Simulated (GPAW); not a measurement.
# TiO2 (Anatase): one start, several treatments of the self-energy

Aim: compare treatments of exchange, screening and correlation for the gap of TiO2 (Anatase).

Calculated with GPAW 26.7.0; LDA and many-body steps on it, plane waves.

**What was measured.**

- Gap 3.14 eV: optical gap from absorption edge; single-beam photoacoustic spectroscopy; powder (commercial TIO-2 powder, 91% anatase, no rutile, 17 m2/g) (“Combined Spectroscopic Methods of Determination of Density of Electronic States: Comparative Analysis of Diffuse Reflectance Spectroelectrochemistry and Reversed Double-Beam Photoacoustic Spectroscopy”, 2021, pmc:8041308).

- Gap 3.87 eV: direct optical gap from Tauc plot; UV-vis absorption, Tauc plot; film (thin TiO2 layer grown by atomic layer deposition) (“Development of 2-in-1 Sensors for the Safety Assessment of Lithium-Ion Batteries via Early Detection of Vapors Produced by Electrolyte Solvents”, 2023, pmc:10251352).

- Gap 3.98 eV: direct quasiparticle gap around Gamma; experiment quoted from earlier work; bulk crystal (anatase, value from earlier experiment) (quoted in “Giant exciton Mott density in anatase TiO2”, 2020, arxiv:2007.10051).

- Gap 3.2 eV: optical gap from Kubelka-Munk analysis; UV-vis diffuse reflectance; powder (commercial anatase powder, bare and with 0.1 wt% metal loading, all similar) (“Insight into the Roles of Metal Loading on CO2 Photocatalytic Reduction Behaviors of TiO2”, 2022, pmc:8839550).

- Gap 3.17 eV: gap from valence band edge and flat band potential; valence-band XPS and Mott-Schottky plots; film (“Enhancement of Titania Photoanode Performance by Sandwiching Copper between Two Titania Layers”, 2020, pmc:7579609).

This is a selection; 13 further reports are not listed.

## (1) The structure

It takes space group I4_1/amd (No. 141, tetragonal). The conventional cell has a = 3.784 Å, b = 3.784 Å, c = 9.515 Å, α = 90.00°, β = 90.00°, γ = 90.00°. Ti has 6 O at 1.93 to 1.98 Å nearest. O has 3 Ti at 1.93 to 1.98 Å nearest. Farther neighbours and most contacts between anions are not listed.

Structure file:

```xyz
6
Lattice="-1.8921 1.8921 4.7573 1.8921 -1.8921 4.7573 1.8921 1.8921 -4.7573" Properties=species:S:1:pos:R:3 pbc="T T T"
Ti    0.0000    0.0000    0.0000
Ti    0.0000    1.8921    2.3786
O     0.0000    0.0000    1.9800
O     0.0000    1.8921    4.3586
O     0.0000    1.8921    0.3987
O     0.0000    0.0000    7.5346
```

The cell and positions come from the Crystallography Open Database and are kept as given unless a step says otherwise.

## (2) Empty states on the mesh, 6×6×6 mesh, 91 bands

This step: GPAW 26.7.0; DFT, LDA, plane waves, PAW.

The sums over transitions need many empty states on a uniform mesh; this step solves for them.

Contents of run.py:

```python
import json
import numpy as np
from gpaw.mpi import world
from gpaw import GPAW

calc = GPAW('gs.gpw').fixed_density(kpts={'size': (6, 6, 6), 'gamma': True},
    nbands=106,
    convergence={'bands': 91},
    txt='nscf.txt')
calc.write('full.gpw', mode='all')
res = {}
kpts = calc.get_ibz_k_points()
res['kpts'] = kpts
res['eigenvalues'] = [calc.get_eigenvalues(kpt=k) for k in range(len(kpts))]
res['n_electrons'] = calc.get_number_of_electrons()

if world.rank == 0:
    with open('result.json', 'w') as f:
        json.dump(res, f, default=lambda x: x.tolist())
```

Run with:

```
mpirun -n 4 gpaw python run.py
```

Numbers of over 12 decimals in the logs are rounded to 6 here.

Output:

```text
Diagonalizing LCAO Hamiltonian
Converting LCAO to pw mode
convergence criteria:
- Maximum integral of absolute [eigenst]ate change: 4e-08 eV^2 / valence electron
maximum number of iterations: 100

SCF iterations
|iter     |     time |      energy | eigst |  dens |
|iter:   1|  |             | +3.70 |       |
|iter:   2|  |             | +2.34 |       |
|iter:   3|  |             | +1.15 |       |
[...]
|iter:  10|  |             | -6.92 |       |
|iter:  11|  |             | -7.39 |       |
|iter:  12|  |             | -8.08c|       |
SCF steps: 12
  __  _  _
 | _ |_)|_||  |
 |__||  | ||/\| - 26.7.0

Input parameters:
  mode=PW(ecut=600.0),
  convergence={'bands': 91},
  gpts=array([32, 32, 32]),
  kpts=MonkhorstPack(size=(6, 6, 6), gamma=True),
  maxiter=100,
  nbands=106,
  occupations=Occupations(name='fermi-dirac', width=0.001, fixmagmom=False),
  parallel={},
  xc=XC(name='LDA')
# Writing to full.gpw (mode='all')
  [... matrices ...]

timing:  # [seconds]
  Total: 0.100  # ━━━━━━━━━━━━━━━━━━━━━━━━━━━━━━━━━━━━━━━━━━━━━━━━━━━━━━━━━━━
```

Run time: 32 s. Hardware: 4 MPI ranks of Intel Xeon Platinum 8488C (Sapphire Rapids), shared host; peak memory 1.2 GiB; 2.1 min of CPU time.

Numbers from this step:

```yaml
gap: 2.069 eV
k_of_the_valence_top: 0.5, 0.5, 0
k_of_the_conduction_bottom: 0, 0, 0
least_direct_gap: 2.388 eV
k_points_computed: 30
lowest_point_of_the_top_converged_band_above_the_valence_top: 48.74 eV
```

On this mesh the gap is 2.069 eV.

## (3) G0W0, Godby-Needs plasmon pole

Now the one-shot GW correction: screening in the RPA, then the self-energy of the levels asked for.

This step: G0W0 with a vertex from the rALDA kernel on LDA, plane waves, PAW.

Contents of run.py:

```python
import json
import numpy as np
from gpaw.mpi import world
from gpaw.response.g0w0 import G0W0

gw = G0W0('full.gpw',
    filename='gw',
    kpts=[0, 14, 26],
    bands=(22, 26),
    ecut=65,
    nbands=81,
    integrate_gamma='WS',
    ppa=True,
    xc='rALDA',
    fxc_mode=None,
    fxc_modes=['GWP', 'GWS', 'GWG'],
    do_GW_too=True)
gw.calculate()
res = {mode: {k: v for k, v in r.items() if k != 'sigma_eskwn'}
       for mode, r in gw.all_results.items()}

if world.rank == 0:
    with open('result.json', 'w') as f:
        json.dump(res, f, default=lambda x: x.tolist())
```

Run with:

```
mpirun -n 4 gpaw python run.py
```

Output:

```text
Using integrator: PointIntegrator
FrequencyGridDescriptor(from 0.000+0.000j to 0.000+27.211j eV, 2 points)
Nonperiodic BCs:  [False False False]
Using integrator: PointIntegrator
FrequencyGridDescriptor(from 0.000+0.000j to 0.000+27.211j eV, 2 points)
Nonperiodic BCs:  [False False False]
  ___  _ _ _
 |   || | | |
 | | || | | |
 |__ ||_____|
 |___|

BZ k-points: Symmetries present (total): 8

  [... matrices ...]
216 k-points: 6 x 6 x 6 Monkhorst-Pack grid + [1/12,1/12,1/12]
30 k-points in the irreducible part of the Brillouin zone
       k-points in crystal coordinates                weights
   0:     0.00000000    0.00000000    0.00000000          1/216
   1:     0.16666667   -0.16666667    0.00000000          4/216
   2:     0.16666667   -0.16666667    0.16666667          4/216
   3:     0.16666667    0.00000000    0.00000000          8/216
   4:     0.16666667    0.16666667   -0.16666667          2/216
   5:     0.33333333   -0.33333333    0.00000000          4/216
   6:     0.33333333   -0.33333333    0.16666667          8/216
   7:     0.33333333   -0.33333333    0.33333333          4/216
   8:     0.33333333   -0.16666667    0.00000000         16/216
   9:     0.33333333   -0.16666667    0.16666667          8/216
          ...
  29:     0.50000000    0.50000000    0.50000000          1/216

Distributing spins, k-points and bands (1 x 3 x 4) over 4 processes
Number of blocks: 1

Quasi particle states:
k-points (IBZ indices): [0, 14, 26]
Band range: (22, 26)
  [... matrices ...]
Computational parameters:
Plane wave cut-off: 65 eV
Number of bands: 81
Coulomb cutoff: None
Broadening: 0.1 eV

fxc modes: GW, GWG, GWP, GWS
Kernel: rALDA
Using Godby-Needs plasmon-pole approximation:
  Fitting energy: i*E0, E0 = 1.000 Hartree
Summing all q:

Calculating screened Coulomb potential
No Coulomb truncation
FrequencyGridDescriptor(from 0.000+0.000j to 0.000+27.211j eV, 2 points)
Removing empty qpoint cache files...

Calculating chi0 body with:
    Ground state adapter containing:
    Number of spins: 1
    Number of kpoints: 216
    Number of irreducible kpoints: 30
    Number of completely occupied states: 24
    Number of partially occupied states: 24
    Occupied states memory: 12.0 M / cpu

    Linear response parametrization:
    q_c: [1.3877787807814457e-17, 1.3877787807814457e-17, 1.3877787807814457e-17]
    Number of frequency points: 2
    Planewave cutoff: 65.0
    Number of bands: 81
    Number of planewaves: 79
    Broadening (eta): 1e-06
    comm.size: 4
    kncomm.size: 4
    blockcomm.size: 1

    Memory estimate of potentially large arrays:
        chi0_wGG: 0.190460 M / cpu
Integrating chi0 body.

Symmetries of q_c:
    Direct symmetries (Uq -> q): 8
    Indirect symmetries (TUq -> q): 8
In total 16 allowed symmetries.

  [... matrices ...]
30 groups of equivalent kpoints. 86.111111% reduction.

Integral kind: response function
Integrating chi0 head and wings.

Symmetries of q_c:
    Direct symmetries (Uq -> q): 8
    Indirect symmetries (TUq -> q): 8
In total 16 allowed symmetries.

  [... matrices ...]
30 groups of equivalent kpoints. 86.111111% reduction.

Integral kind: response function wings
Calculating rALDA kernel at 65.0 eV cutoff
q point 0 complete
q point 1 complete
q point 2 complete
q point 3 complete
q point 4 complete
q point 5 complete
[...]
q point 9 complete
q point 10 complete
q point 11 complete
[... the further q-points ...]

Results:
f:      Occupation numbers
eps:     KS-eigenvalues [eV]
vxc:     KS vxc [eV]
exx:     Exact exchange [eV]
sigma:   Self-energies [eV]
dsigma:  Self-energy derivatives
Z:       Renormalization factors
qp:      QP-energies [eV]

k-point 0 (0): (0.000, 0.000, 0.000)                GWP
band       f     eps     vxc     exx   sigma  dsigma       Z      qp
                                                                  GWP
  22   1.000   3.269 -20.473 -25.149   5.193  -0.345   0.743   3.653
  23   1.000   3.269 -20.473 -25.149   5.193  -0.345   0.743   3.653
  24   0.000   5.783 -21.088 -13.060  -5.309  -0.300   0.769   7.875
  25   0.000   6.555 -22.466 -13.432  -6.044  -0.327   0.754   8.808
                                                                  GWS
  22   1.000   3.269 -20.473 -25.149   4.817  -0.308   0.764   3.376
  23   1.000   3.269 -20.473 -25.149   4.817  -0.308   0.764   3.376
[...]
GWG
[...]
GW
[...]
k-point 1 (14): (0.333, 0.333, -0.333)                GWP
band       f     eps     vxc     exx   sigma  dsigma       Z      qp
                                                                  GWP
[...]
GWS
[...]
GWG
[...]
GW
[...]
k-point 2 (26): (0.500, 0.500, 0.000)                GWP
band       f     eps     vxc     exx   sigma  dsigma       Z      qp
                                                                  GWP
[...]
GWS
[...]
GWG
[...]
GW
[...]
23   1.000   3.714 -21.090 -25.671   4.978  -0.319   0.758   4.015
  24   0.000   7.063 -23.044 -13.873  -5.902  -0.322   0.756   9.535
  25   0.000   7.063 -23.044 -13.873  -5.902  -0.322   0.756   9.535
```

Elapsed: 14 min, on 4 MPI ranks; peak memory 4.6 GiB.

Numbers from this step:

```yaml
gap_with_the_vertex_in_the_polarisability: 3.710 eV
gap_with_the_vertex_in_the_self_energy: 4.328 eV
gap_with_the_vertex_in_both: 4.041 eV
g0w0_gap_on_the_points_computed: 4.011 eV
least_direct_g0w0_gap_on_the_computed_points: 4.331 eV
z_at_the_valence_top: 0.7580
z_at_the_conduction_bottom: 0.7769
starting_gap_on_the_mesh: 2.069 eV
k_of_the_valence_top: 0.5, 0.5, 0
k_of_the_conduction_bottom: 0, 0, 0
```

The gap on the mesh goes from 2.07 eV to 4.01 eV, a correction of +1.94 eV.

## (4) G0W0 with rALDA vertex

run.py: that of step 3 with these lines changed.

```diff
@@ -9,4 +9,4 @@
     bands=(22, 26),
-    ecut=65,
-    nbands=81,
+    ecut=39,
+    nbands=37,
     integrate_gamma='WS',
@@ -14,5 +14,3 @@
     xc='rALDA',
-    fxc_mode=None,
-    fxc_modes=['GWP', 'GWS', 'GWG'],
-    do_GW_too=True)
+    fxc_mode='GWG')
 gw.calculate()
```

Run with:

```
mpirun -n 4 gpaw python run.py
```

Output:

```text
Using integrator: PointIntegrator
FrequencyGridDescriptor(from 0.000+0.000j to 0.000+27.211j eV, 2 points)
Nonperiodic BCs:  [False False False]
Using integrator: PointIntegrator
FrequencyGridDescriptor(from 0.000+0.000j to 0.000+27.211j eV, 2 points)
Nonperiodic BCs:  [False False False]
  ___  _ _ _
 |   || | | |
 | | || | | |
 |__ ||_____|
 |___|

BZ k-points: Symmetries present (total): 8

  [... matrices ...]
216 k-points: 6 x 6 x 6 Monkhorst-Pack grid + [1/12,1/12,1/12]
30 k-points in the irreducible part of the Brillouin zone
       k-points in crystal coordinates                weights
   0:     0.00000000    0.00000000    0.00000000          1/216
   1:     0.16666667   -0.16666667    0.00000000          4/216
   2:     0.16666667   -0.16666667    0.16666667          4/216
[...]
9:     0.33333333   -0.16666667    0.16666667          8/216
          ...
  29:     0.50000000    0.50000000    0.50000000          1/216

Distributing spins, k-points and bands (1 x 3 x 4) over 4 processes
Number of blocks: 1

Quasi particle states:
k-points (IBZ indices): [0, 14, 26]
Band range: (22, 26)
  [... matrices ...]
Computational parameters:
Plane wave cut-off: 39 eV
Number of bands: 37
Coulomb cutoff: None
Broadening: 0.1 eV

fxc modes: GWG
Kernel: rALDA
Using Godby-Needs plasmon-pole approximation:
  Fitting energy: i*E0, E0 = 1.000 Hartree
Summing all q:

Calculating screened Coulomb potential
No Coulomb truncation
FrequencyGridDescriptor(from 0.000+0.000j to 0.000+27.211j eV, 2 points)
Removing empty qpoint cache files...

Calculating chi0 body with:
    Ground state adapter containing:
    Number of spins: 1
    Number of kpoints: 216
    Number of irreducible kpoints: 30
    Number of completely occupied states: 24
[...]
Number of planewaves: 33
    Broadening (eta): 1e-06
    comm.size: 4
    kncomm.size: 4
    blockcomm.size: 1

    Memory estimate of potentially large arrays:
        chi0_wGG: 0.033234 M / cpu
Integrating chi0 body.

Symmetries of q_c:
    Direct symmetries (Uq -> q): 8
    Indirect symmetries (TUq -> q): 8
In total 16 allowed symmetries.

  [... matrices ...]
30 groups of equivalent kpoints. 86.111111% reduction.

Integral kind: response function
Integrating chi0 head and wings.

Symmetries of q_c:
    Direct symmetries (Uq -> q): 8
    Indirect symmetries (TUq -> q): 8
In total 16 allowed symmetries.

  [... matrices ...]
30 groups of equivalent kpoints. 86.111111% reduction.

Integral kind: response function wings
Calculating rALDA kernel at 39.0 eV cutoff
q point 0 complete
q point 1 complete
q point 2 complete
[...]
q point 10 complete
q point 11 complete
[... the further q-points ...]

Results:
f:      Occupation numbers
eps:     KS-eigenvalues [eV]
vxc:     KS vxc [eV]
exx:     Exact exchange [eV]
sigma:   Self-energies [eV]
dsigma:  Self-energy derivatives
Z:       Renormalization factors
qp:      QP-energies [eV]

k-point 0 (0): (0.000, 0.000, 0.000)                GWG
band       f     eps     vxc     exx   sigma  dsigma       Z      qp
                                                                  GWG
  22   1.000   3.269 -20.473 -25.149   4.934  -0.385   0.722   3.455
  23   1.000   3.269 -20.473 -25.149   4.934  -0.385   0.722   3.455
  24   0.000   5.783 -21.088 -13.060  -4.325  -0.340   0.746   8.547
[...]
k-point 1 (14): (0.333, 0.333, -0.333)                GWG
band       f     eps     vxc     exx   sigma  dsigma       Z      qp
                                                                  GWG
[...]
k-point 2 (26): (0.500, 0.500, 0.000)                GWG
band       f     eps     vxc     exx   sigma  dsigma       Z      qp
                                                                  GWG
[...]
24   0.000   7.063 -23.044 -13.873  -5.112  -0.392   0.718   9.979
  25   0.000   7.063 -23.044 -13.873  -5.111  -0.392   0.719   9.980
```

The job ended after 3.2 min (4 MPI ranks; peak memory 4.1 GiB).

This step gave:

- quasiparticle gap on the points computed: 4.568 eV
- least direct quasiparticle gap on the computed points: 4.918 eV
- Z at the valence top: 0.7296
- Z at the conduction bottom: 0.7463
- starting gap on the mesh: 2.069 eV
- k of the valence top: 0.5, 0.5, 0
- k of the conduction bottom: 0, 0, 0

Against G0W0 in GPAW (6×6×6 mesh, 81 bands, screening to 65 eV, Godby-Needs plasmon pole), the gap moves by +0.557 eV.

## (5) Side by side

Times are wall times on 4 MPI ranks of Intel Xeon Platinum 8488C (Sapphire Rapids), shared host, good to a factor of about two.

```tsv
run	mesh	bands	screening cutoff (eV)	DFT gap (eV)	gap on the mesh (eV)	direct (eV)	time
G0W0, Godby-Needs plasmon pole	6×6×6	81	65	2.069	4.011	4.331	14 min
G0W0 with rALDA vertex	6×6×6	37	39	2.069	4.568	4.918	3.2 min
```

## (6) What came out

```yaml
g0w0_godby_needs_plasmon_pole: 4.011 eV
g0w0_with_ralda_vertex: 4.568 eV
known_limits: not at the basis limit
```

**Reading.** G0W0 with rALDA vertex: +0.557 eV against G0W0, Godby-Needs plasmon pole, at other bands or cutoff, so not like for like. With the rALDA kernel as a vertex the gap is 3.71 eV (in the polarisability), 4.33 eV (in the self-energy) and 4.04 eV (in both), against 4.01 eV without. Against experiment, by G0W0, Godby-Needs plasmon pole: the gap of 4.01 eV lies +0.87 eV from the measured 3.14 eV (optical, 2021); the direct gap of 4.33 eV lies +0.46 eV from the measured 3.87 eV (direct, 2023); the direct gap of 4.33 eV lies +0.35 eV from the measured 3.98 eV (electronic, quoted 2020); the gap of 4.01 eV lies +0.81 eV from the measured 3.2 eV (optical, 2022); the gap of 4.01 eV lies +0.84 eV from the measured 3.17 eV (kind not stated, 2020). An exciton line or allowed optical edge lies below the quasiparticle gap by the binding energy; a forbidden edge can push the onset above it. These are gaps on the mesh, at modest bands and cutoff. The calculation has static nuclei and no excitons; a measured gap holds zero-point and thermal motion, which mostly lowers it. A miss this large is more than these effects usually give: tightly bound excitons can cover part of it, absorption edges can read low, one-shot GW can overshoot, and the runs shown don't tell these apart. Bands and cutoff are finite, so the gap is not at the basis limit. The miss can reach some tenths of an eV and take either sign; the mesh is an error of its own. These stock PAW sets were not made for GW. In the G0W0 runs levels were corrected at 3 k points alone, so a gap called «on the mesh» is the least over those, and an edge elsewhere would be missed. Mesh or cutoff lie under what a gap needs, so these runs test behaviour and cost; their gaps are not to be quoted.

[Paths, hosts, dates, memory and timing lines, banners, echoed tables and standing remarks are left out of the program output.]

[Logs are printed without paths, hosts, clocks, repeated set-up lines and the standing remarks that a program may print on its own settings, such as how far it seeks lower states.]

[Runs of the session that timed out or met a known fault of the program may be left out.]

[Hosts, paths, dates, database ids (printed as entryN), source tags and the programs' standing remarks are cut or masked in the printed files.]
